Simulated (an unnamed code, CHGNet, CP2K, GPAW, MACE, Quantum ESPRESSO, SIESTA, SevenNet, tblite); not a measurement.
# Running MgAl2C2 (P-3m1) (90 atoms) with Quantum ESPRESSO, part 2 of 2

How do the settings of Quantum ESPRESSO change the result for MgAl2C2 (P-3m1) (90 atoms)? A plane-wave run serves as the yardstick.

Program: Quantum ESPRESSO 7.5; the method stands at each step. Banners, paths, timers and routine set-up lines are dropped from the logs unmarked, and long logs keep their key lines alone; longer cuts are marked.

So far. Step 2 (PBE, sssp-1.3.0-efficiency, 45/360 Ry): Forces lie 1.1 % from the reference's. Step 3 (PBE, gbrv-1.5, 40/200 Ry): Against the first run (1.1 %), the force difference from the reference is 0.45 %.

### Step 4. PBE, sssp-1.3.0-efficiency, 45/360 Ry, paro

Method: Kohn-Sham DFT, PBE, SSSP efficiency 1.3.0 pseudopotentials, plane waves.

The pseudopotential files are exchanged too: ./pseudo now holds the set sssp-pbe-1.3.0-efficiency.

The input, pw.in:

```
&control
  calculation = 'scf'
  pseudo_dir = './pseudo'
  outdir = './tmp'
  disk_io = 'none'
  tprnfor = .true.
  tstress = .true.
/
&system
  ibrav = 0
  nat = 90
  ntyp = 3
  ecutwfc = 45
  ecutrho = 360
  nosym = .true.
  occupations = 'smearing'
  smearing = 'fd'
  degauss = 0.003675
/
&electrons
  conv_thr = 4.5e-07
  electron_maxstep = 100
  mixing_beta = 0.2
  mixing_mode = 'local-TF'
  diagonalization = 'paro'
/
ATOMIC_SPECIES
Mg 24.305 Mg.upf
Al 26.982 Al.upf
C 12.011 C.upf
CELL_PARAMETERS angstrom
10.13100 0.00000 0.00000
-5.06550 8.77370 0.00000
0.00000 0.00000 11.63400
ATOMIC_POSITIONS crystal
[... 90 atom lines left out: the same atoms as in the first run ...]
K_POINTS gamma
```

On the command line:

```console
> OMP_NUM_THREADS=1 mpirun -np 4 pw.x -in pw.in > output.txt
```

The program printed:

```text
[banner, memory and clock lines left out]
Program PWSCF
     gamma-point specific algorithms are used
     one sub-group per band group will be used
[... lines left out ...]
     total energy              =   -2688.27107003 Ry
[... lines left out ...]
     total energy              =   -2690.11686543 Ry
[... lines left out ...]
     total energy              =   -2690.13473561 Ry
[... lines left out ...]
     total energy              =   -2690.13473415 Ry
[... lines left out ...]
     the Fermi energy is     8.7449 ev
!    total energy              =   -2690.13473429 Ry
[... lines left out ...]
     The total energy is F=E-TS. E is the sum of the following terms:
[... lines left out ...]
     convergence has been achieved in  14 iterations
     Forces acting on atoms (cartesian axes, Ry/au):
     atom    1 type  1   force =    -0.00842632    0.00768657   -0.00948982
     atom    2 type  2   force =    -0.06723815   -0.01568917   -0.07644734
     atom    3 type  2   force =    -0.04923822   -0.00918631    0.12432400
[...]
atom   89 type  3   force =    -0.05268919   -0.00672612   -0.00979685
     atom   90 type  3   force =    -0.01944310   -0.00840969    0.06280887
     Total force =     0.891932     Total SCF correction =     0.000715
     Computing stress (Cartesian axis) and pressure
          total   stress  (Ry/bohr**3)                   (kbar)     P=       36.53
   0.00037712  -0.00000592  -0.00002035           55.48       -0.87       -2.99
  -0.00000592   0.00041049   0.00001747           -0.87       60.38        2.57
  -0.00002035   0.00001747  -0.00004263           -2.99        2.57       -6.27
     Message from routine punch:
     Nothing written, as per user request (disk_io='none')
```

Hardware: 4 MPI ranks of Arm Neoverse V2, shared host.

Numbers from this run, and their distance from the reference:

- r.m.s. force component: 1.396 eV/Å
- r.m.s. difference of force components: 14.86 meV/Å
- longest difference of force vectors: 42.88 meV/Å
- force difference over r.m.s. force: 1.069 %
- slope of forces against the reference's: 1.004
- correlation of force components: 1
- gap (highest filled to lowest empty level): 1.814 eV
- gap difference: -0.0115 eV
- pressure: 3.653 GPa
- pressure difference: 0.0017 GPa
- energy less the same-level run's: 0 meV/atom
- r.m.s. force difference from the same-level run: 0.111 meV/Å

Against the first run (1.1 %), the force difference from the reference is 1.1 % (14 SCF steps against 20): another solver or mixer reaches the same state.

The run ends at a pressure of 3.65 GPa, with forces up to 5.0 eV/Å.

### Step 5. All runs compared

Differences are against the plane-wave reference, forces as r.m.s. over components; share is that over the reference's r.m.s. force, slope the least-squares factor from reference forces to these. Total energies of different programs have different zeros and aren't compared.

```
                                           run  Δ force, r.m.s. (meV/Å)  share (%)  slope  Δ pressure (GPa)  Δ gap (eV)  cores  CPU time  memory (GiB)
                                     reference                        -          -      -                 -           -      4      34 s           1.2
      QE PBE, sssp-1.3.0-efficiency, 45/360 Ry                     14.9       1.07  1.004            0.0044     -0.0113      2         -             -
                   QE PBE, gbrv-1.5, 40/200 Ry                     6.31      0.454  1.000            -0.035     -0.0024      2         -             -
QE PBE, sssp-1.3.0-efficiency, 45/360 Ry, paro                     14.9       1.07  1.004            0.0017     -0.0115      4         -             -
```

CPU time is summed over cores on a shared host, where runs went side by side, so it is rough. Memory under MPI is the largest rank's times the ranks.

Within one program, basis, potentials and functional, energies share a zero. Each run against its twin at the usual cutoff or grid and solver:

```
                                           run                              twin  Δ energy (meV/atom)  Δ force, r.m.s. (meV/Å)
QE PBE, sssp-1.3.0-efficiency, 45/360 Ry, paro  sssp-1.3.0-efficiency, 45/360 Ry                    0                    0.111
```

### Step 6. What came out

| Item | Value |
| --- | --- |
| nearest in forces | QE PBE, gbrv-1.5, 40/200 Ry, 0.45 % |

PBE on plane waves or a grid with other potentials, cutoffs or grids differs from the reference by 0.45 % (QE PBE, gbrv-1.5, 40/200 Ry) to 1.1 % (QE PBE, sssp-1.3.0-efficiency, 45/360 Ry) of the r.m.s. force; this holds the reference's own error, so differences of a few per cent don't tell which side is nearer the exact PBE result (QE's 45 Ry are 612 eV, against the reference's 420 eV). PBE gaps agree with the reference's 1.83 eV within 0.012 eV. These are spacings on the run's k-points, which needn't hold the band edges. The potentials hold different valence shells: 432 electrons in the reference, 288 in Quantum ESPRESSO with SSSP; this bears on differences. The reference's stress is far from hydrostatic: its diagonal is 5.5, 6.0, -0.6 GPa, compression counted positive. The published positions, changed by the recipe (random displacements or longer bonds to H), lie far from the minimum at this level of theory. The reference's pressure of 3.7 GPa belongs to a cell and atoms that aren't relaxed at this level. The electronic-structure runs sample only Γ, in a cell whose shortest periodic width is 9 Å.

[Also dropped from logs without a mark: logging warnings of Python, and SIESTA's first energy breakdown and zero terms.]

[Logs are printed without paths, hosts, clocks, repeated set-up lines and the standing remarks that a program may print on its own settings, such as how far it seeks lower states.]

[Hosts, paths, dates, database ids (printed as entryN), source tags and the programs' standing remarks are cut or masked in the printed files.]
